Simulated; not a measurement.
# V_S in CdS (F-43m), charge −1, part 2 of 2

How does the lattice of CdS (F-43m) respond to V_S at charge −1, and which states lie at the filling edge? The model is a cell of 54 host atoms with 1 S taken out.

Plane-wave PAW DFT, r2SCAN; relaxation and single points of a defect supercell at fixed charge in a uniform background.

So far: Set-up; Relaxing the atoms, r2SCAN.

## (3) Single point

Level of this step: plane-wave PAW DFT, r2SCAN; single point of a charged defect supercell on the structure relaxed with r2SCAN; PAW set soft_1.

Defect states can disperse in a cell of this size, so the energy is taken again at a 2×2×2 shifted mesh, on the relaxed structure. This run also reports how far each state near the gap is spread, and the spin density at the nuclei.

The sampling is now a 2×2×2 shifted mesh.

The input, qm1_M1.point/input.yaml:

```yaml
crystal:
  checkpoint: "../qm1_M1.relax.run"
  host: checkpoint
total_charge: -1
basis:
  ecutwfc: 500
  xc_grid: 2
hamiltonian:
  xc: r2scan
  pseudopotentials: { kind: paw, paw: { folder: soft_1 } }
kpoints:
  mp_grid: { grid: [2, 2, 2], shift: [0.5, 0.5, 0.5] }
magnetization:
  spin_polarized: true
  initial_magnetization: 1
  spin_locking: { lock_magnetization: hard }
scf:
  occupations: { method: fermi_dirac, width: 0.01 }
  max_iter: 80
output:
  forces: true
  eigenvalues: true
  charged_corrections:
    epsilon: 6.49
    static_epsilon: 10.34
    defect_position: [0.25, 0.583333, 0.583333]
  eigenstates: { localisation: true }
  populations: true
  efg: {}
checkpoint:
  read: "../qm1_M1.relax.run"
  write: "../qm1_M1.point.run"
  compress: false
  write_wavefunctions: false
  write_every: 100000
```

The run is started by

```bash
$ dft run input.yaml --threads 6 --pin off --max-ram 37683MiB --backend cuda --events-out ev --progress --plain --runs-dir out
```

Numbers of over 12 decimals in the logs are rounded to 6 here.

The program printed:

```text
[...]
crystal.checkpoint: the structure is that of <dir>, a `relax` run, at its step 8: its result, under r2scan at a charge of -1 e; 53 atoms read, 0 with a starting moment; crystal.structure_sha256 for this input is
Cd: output.efg is read without spin–orbit coupling, which moves field gradients at and beside such atoms by some per cent and up to a factor of two; PAW files take it under magnetization.noncollinear and magnetization.spin_orbit
[...]
concurrent solve slots: 4 of 6 are kept, ahead of what memory takes: no pass of the eigensolver takes more rounds on 4
[...]
GPU FFT provider: cuFFT
GPU libraries: cuBLAS 13.8.2, cuFFT 12.4.0, cuSOLVER 12.3.4
Crystal: 53 atoms, lattice volume = 1371.338 Å³
Basis set: ecut = 500 eV, 34717 PW (Γ), exchange–correlation on 192×192×192 points (8 copies of the dense FFT grid, shifted against one another)
Bands: 419, of which v1, the nominal top of the filled ones, is band 349 counted from 1 (348 counted from 0)
Symmetry: 1 space group operations
[...]
k-points: 4 of 8 (time reversal used)
[...]
Stability of the state it starts from, as read at its close in the collinear treatment: not read, because the mixer in use, unlike msr1, does not test its closes by its own steps (another_mixer); its run was given moments
Starting moments: Σ|m| = 1 μB on 53 of 53 sites; this step starts from the density that it was given
[...]
GPU buffer pool allocated for 884736 grid points (all kernels)
[...]
SCF iter  13: F=-246825.783409 eV  HF=-246825.783409 eV  |F-HF|=4.34e-9  |Δ(HF+E_count)|=   6.29e-8  Δρ=5.46e-7 (↑4.95e-7 ↓5.46e-7)  dr2=1.64e-8  dr2_τ=1.15e-10  dr2_m=2.35e-10  M=1.000 μB ∫|m|=1.048 μB  ethr=7.90e-12  ⟨swp⟩=4.0  Hψ=9602  notcnv=0
SCF 1 converged in 13 iterations: F = -246825.783409 eV  dr2 = 1.64e-8
[...]
this state was not tested for a lower state beside it, because the mixer in use, unlike msr1, does not test its closes by its own steps (another_mixer; see scf.mixing.algorithm and scf.lower_state_search)
SCF converged after 13 iterations
Magnetization: 1.0000 μB (349.0000 up, 348.0000 down)
Absolute magnetization: 1.0589 μB (∫|ρ↑−ρ↓|, with the PAW one-centre terms)
[...]
Per-site moments (μB) at R_I (Å): [(0.00167397, 1.047891), (0.00524343, 1.051858), (0.00190243, 1.050509), [... 50 left out ...]
Free energy (F): -246825.783409 eV
[...]
Internal energy: -246825.783409 eV  (E = F + TS)
E sigma→0 (E₀):  -246825.783409 eV
Entropy (-TS):   -0.000000 eV (-0.000 meV/atom)
Fermi energy:    8.288126 (↑ 8.469403, ↓ 7.246142) eV
[...]
--- Forces (eV/Å), atoms counted from 1 ---
  atom   1  Cd     0.02961188     0.02506517     0.02707317
  atom   2  S      0.01308087    -0.00450211    -0.00052698
  [... 3 atoms left out ...]
  atom   6  S      0.02696830     0.05158512    -0.06734292
  [... 6 atoms left out ...]
  atom  13  S      0.01347725    -0.05799332     0.05770123
  [... 2 atoms left out ...]
  atom  16  Cd     0.00211307     0.15853944     0.15741677
  [... 4 atoms left out ...]
  atom  21  S     -0.07106401     0.05391105     0.02254902
  [... 3 atoms left out ...]
  atom  25  S     -0.05944705     0.00937052     0.05388153
  [... 2 atoms left out ...]
  atom  28  Cd     0.15857563    -0.00047240     0.15808543
  [... 3 atoms left out ...]
  atom  32  Cd     0.15639367     0.15768138     0.00549996
  [... 1 atom left out ...]
  atom  34  Cd    -0.06484345    -0.06350324    -0.06372743
  [... 12 atoms left out ...]
  atom  47  S      0.04759997     0.02842310    -0.06762345
  [... 3 atoms left out ...]
  atom  51  S      0.05250261    -0.07130475     0.02540806
  [... 2 atoms left out ...]
  max |Σ_I F_I| component: 2.83e-3 eV/Å
--- PAW observables at the nuclei: V_zz in 10²¹ V/m², potentials from the cell's mean, atoms counted from 1 ---
  [... 10 lines on atoms farther from the defect left out ...]
  atom   6  S  V_zz =    +2.606373   η = 0.8038   by run symmetry: allowed
            electrostatic potential = -1632.867095 V   contact ρ = 19868.576391 e/Å³   contact ρ_s (e/Å³): all electrons +0.824664, valence +0.807770
  [... 12 lines on atoms farther from the defect left out ...]
  atom  13  S  V_zz =    +2.604318   η = 0.8033   by run symmetry: allowed
[...]
atom  16  Cd V_zz =    -1.376677   η = 0.5386   by run symmetry: allowed
[...]
atom  21  S  V_zz =    +2.614016   η = 0.8043   by run symmetry: allowed
[...]
atom  25  S  V_zz =    +2.614091   η = 0.8105   by run symmetry: allowed
[...]
atom  28  Cd V_zz =    -1.227278   η = 0.6058   by run symmetry: allowed
[...]
atom  32  Cd V_zz =    -1.287830   η = 0.5499   by run symmetry: allowed
[...]
atom  34  Cd V_zz =    +6.647361   η = 0.0098   by run symmetry: allowed
[...]
atom  47  S  V_zz =    +2.615961   η = 0.8091   by run symmetry: allowed
[...]
atom  51  S  V_zz =    +2.612508   η = 0.8078   by run symmetry: allowed
[...]
--- Charged-cell corrections in eV (Makov–Payne, q = -1.000 e, ε = 6.490 of the electrons, 10.340 with the ions) ---
[...]
E_corr1          = +0.288404  (monopole, q²α_M/2εL)
  F Makov-Payne    = n/a  (the rows are of the electrons' constant alone; dft place-levels tells what screens the charge)
[...]
--- Band table (eV; the first three rows and the last of 8) ---
[...]
[... further k-points left out ...]
--- Löwdin populations: 53 sites ---
  site symbol       q [e]    m [muB]
     0     Cd     18.7163     0.0069
     1      S      7.1172     0.0053
  [... 3 atoms left out ...]
     5      S      7.1195     0.0126
  [... 6 atoms left out ...]
    12      S      7.1196     0.0126
  [... 2 atoms left out ...]
    15     Cd     19.0111     0.0940
  [... 4 atoms left out ...]
    20      S      7.1194     0.0126
  [... 3 atoms left out ...]
    24      S      7.1196     0.0126
  [... 2 atoms left out ...]
    27     Cd     19.0096     0.0950
  [... 3 atoms left out ...]
    31     Cd     19.0104     0.0944
  [... 1 atom left out ...]
    33     Cd     18.8957     0.0398
  [... 12 atoms left out ...]
    46      S      7.1195     0.0125
  [... 3 atoms left out ...]
    50      S      7.1193     0.0125
  [... 2 atoms left out ...]
  spilling = 0.007599 (of n_electrons = 697.000000)
```

It took 26 s on 1 × NVIDIA H100 80GB HBM3 with 6 threads of AMD EPYC 7R13 (Zen 3), shared host; peak memory 3.9 GiB.

In the SCF lines HF is the Harris–Foulkes energy and dr2 the Hartree energy of the density residual, in eV; the loop may stop once dr2 is under the threshold and the program's other checks hold. Hψ counts applications of the Hamiltonian.

Under r2SCAN at a 2×2×2 shifted mesh the largest force component on this structure is 0.16 eV/Å, so it isn't at rest in these settings.

States next to the filling edge at the first k-point, on the run's own zero (eigenstates.tsv). The participation number counts the atoms that a state is spread over, of 53; bands count from 0.

| spin | band | energy (eV) | occupation | participation | largest share on | share |
| --- | --- | --- | --- | --- | --- | --- |
| down | 342 | 5.673 | 1.00 | 24.8 | S25 | 0.07 |
| down | 343 | 5.783 | 1.00 | 30.8 | S13 | 0.07 |
| down | 344 | 5.784 | 1.00 | 30.8 | S25 | 0.06 |
| down | 345 | 6.008 | 1.00 | 21.6 | Cd16 | 0.09 |
| down | 346 | 6.062 | 1.00 | 33.7 | S19 | 0.05 |
| down | 347 | 6.062 | 1.00 | 33.8 | S41 | 0.05 |
| down | 348 | 8.255 | 0.00 | 40.3 | Cd34 | 0.09 |
| down | 349 | 8.824 | 0.00 | 15.4 | Cd34 | 0.21 |
| down | 350 | 9.213 | 0.00 | 10.6 | Cd32 | 0.24 |
| down | 351 | 9.217 | 0.00 | 10.6 | Cd16 | 0.21 |
| down | 352 | 9.553 | 0.00 | 41.1 | Cd9 | 0.04 |
| up | 343 | 5.771 | 1.00 | 30.9 | S13 | 0.07 |
| up | 344 | 5.771 | 1.00 | 30.9 | S25 | 0.06 |
| up | 345 | 5.943 | 1.00 | 25.6 | Cd16 | 0.08 |
| up | 346 | 6.051 | 1.00 | 33.6 | S19 | 0.05 |
| up | 347 | 6.051 | 1.00 | 33.6 | S41 | 0.05 |
| up | 348 | 8.214 | 1.00 | 36.1 | Cd34 | 0.10 |
| up | 349 | 8.756 | 0.00 | 16.4 | Cd34 | 0.20 |
| up | 350 | 9.064 | 0.00 | 9.6 | Cd32 | 0.24 |
| up | 351 | 9.070 | 0.00 | 9.7 | Cd16 | 0.23 |
| up | 352 | 9.527 | 0.00 | 42.3 | Cd9 | 0.04 |
| up | 353 | 9.632 | 0.00 | 40.8 | Cd48 | 0.05 |

Valence electrons by atom (Löwdin), nearest atoms first, with the excess over far atoms of the same element, which can also hold differences between inequivalent host sites (the log counts sites from 0):

| atom | distance from the centre (Å) | electrons | excess |
| --- | --- | --- | --- |
| Cd16 | 2.06 | 19.011 | 0.287 |
| Cd28 | 2.06 | 19.010 | 0.286 |
| Cd32 | 2.06 | 19.010 | 0.286 |
| Cd34 | 2.32 | 18.896 | 0.172 |
| S21 | 4.04 | 7.119 | -0.001 |
| S6 | 4.04 | 7.120 | -0.001 |
| S47 | 4.04 | 7.119 | -0.001 |
| S25 | 4.05 | 7.120 | -0.001 |

The atoms' spheres hold 0.41 of the 1 μB, none over 0.04 μB.

Isotropic hyperfine couplings from the contact spin densities (Fermi contact term with core polarisation, no dipolar part), the largest:

| atom | isotope | distance from the centre (Å) | contact spin density (e/Å³) | A (MHz) |
| --- | --- | --- | --- | --- |
| Cd28 | 111Cd | 2.06 | 9.81 | -1383.6 |
| Cd32 | 111Cd | 2.06 | 9.75 | -1375.8 |
| Cd16 | 111Cd | 2.06 | 9.72 | -1371.0 |
| Cd34 | 111Cd | 2.32 | 4.19 | -590.9 |
| Cd40 | 111Cd | 6.40 | 3.27 | -461.1 |
| Cd48 | 111Cd | 6.40 | 3.26 | -460.6 |
| Cd18 | 111Cd | 6.40 | 3.26 | -460.1 |
| Cd22 | 111Cd | 6.37 | 1.86 | -262.2 |
| Cd52 | 111Cd | 6.37 | 1.85 | -260.9 |
| Cd30 | 111Cd | 6.37 | 1.84 | -260.1 |

From the caveats of place-levels on the r2SCAN run of this state at a 2×2×2 shifted mesh, each cut to its opening words:

- charge −1 (1 μB): it parts from the run at its places by a charge that spreads by about 2.2 Å along one vector (1.8 Å or more is wide), by its potential at epsilon 6.49, taken [...]
- charge −1 (1 μB): a band-filling correction moves a carrier to the host's band edge, which changes its energy by -0.712 eV
- charge −1 (1 μB): the host's ions (past the first shell or, of a walk that freed a part, those that it held) aren't shown at rest: they stand up to 0.126 Å off their sites, 3.37 [...]
- charge −1 (1 μB): its moments are held at its close (magnetization.spin_locking), by a field of 0.033 eV a Bohr magneton, and its energy and levels are of the state that this [...]
- charge −1 (1 μB): flagged: stability check not made

## (4) Outcome

```yaml
charge: −1
total_moment: 1.00 μB, locked in the input
energy_gained_in_the_first_finished_relaxation_of_this_state_as_set_up: 1.02 eV, from the randomly displaced start
largest_displacement_from_the_ideal_sites: 0.49 Å
atoms_nearest_to_the_centre: Cd 2.06, Cd 2.06, Cd 2.06, Cd 2.32, S 4.04, S 4.04, S 4.04, S 4.05, S 4.05, S 4.05, S 4.06, S 4.06, S 4.06 Å
states_at_the_filling_edge: highest filled above lowest empty
```

**Reading.** At charge −1 the cell relaxes by 1.02 eV from its start (a figure that depends in part on that start) in its first finished relaxation; after the last one (r2SCAN) atoms stand up to 0.49 Å from the ideal sites. place-levels (r2SCAN) holds charge −1 at 1 μB, and puts (0/−1) at 1.54 eV (with band filling) above the valence top, with a gap of 1.54 eV. The energy fell by 1.023 eV from the randomly displaced start; against the sites as typed, Cd16 ends farthest off, by 0.49 Å, once the mean shift is taken out. Against a neutral run at the same places, place-levels reads the difference in charge as wide (2.19 Å where it is widest against the cell, wide from 1.76 Å); the carrier so read can be that of either run. Under r2SCAN at a 2×2×2 shifted mesh, the highest filled level lies above the lowest empty one, over k-points or spin channels, under a smearing of 0.01 eV. Under r2SCAN at a 2×2×2 shifted mesh, the place-levels run that reads this state adds a band-filling term of -0.71 eV, which it does where it finds carriers beyond a band edge of the host. Under r2SCAN the spin or a carrier reads as spread out; as far as it is, those hyperfine couplings shrink as the cell grows and aren't those of a centre alone. Keep in mind: r2SCAN makes the gap too small and tends to spread out bound carriers; spin–orbit coupling, which can matter with heavy atoms, is left out; force components of up to 0.16 eV/Å remain in a run at the final settings.

[Logs are printed without paths, hosts, clocks, repeated set-up lines and the standing remarks that a program may print on its own settings, such as how far it seeks lower states.]

[Hosts, paths, dates, database ids (printed as entryN), source tags and the programs' standing remarks are cut or masked in the printed files.]

[A defect's name tells the site on which it was built; relaxed atoms can leave that site.]

[For some hosts the program warned that the k-mesh of the response run may be too coarse for force constants and the static dielectric constant; such warnings are not shown here.]
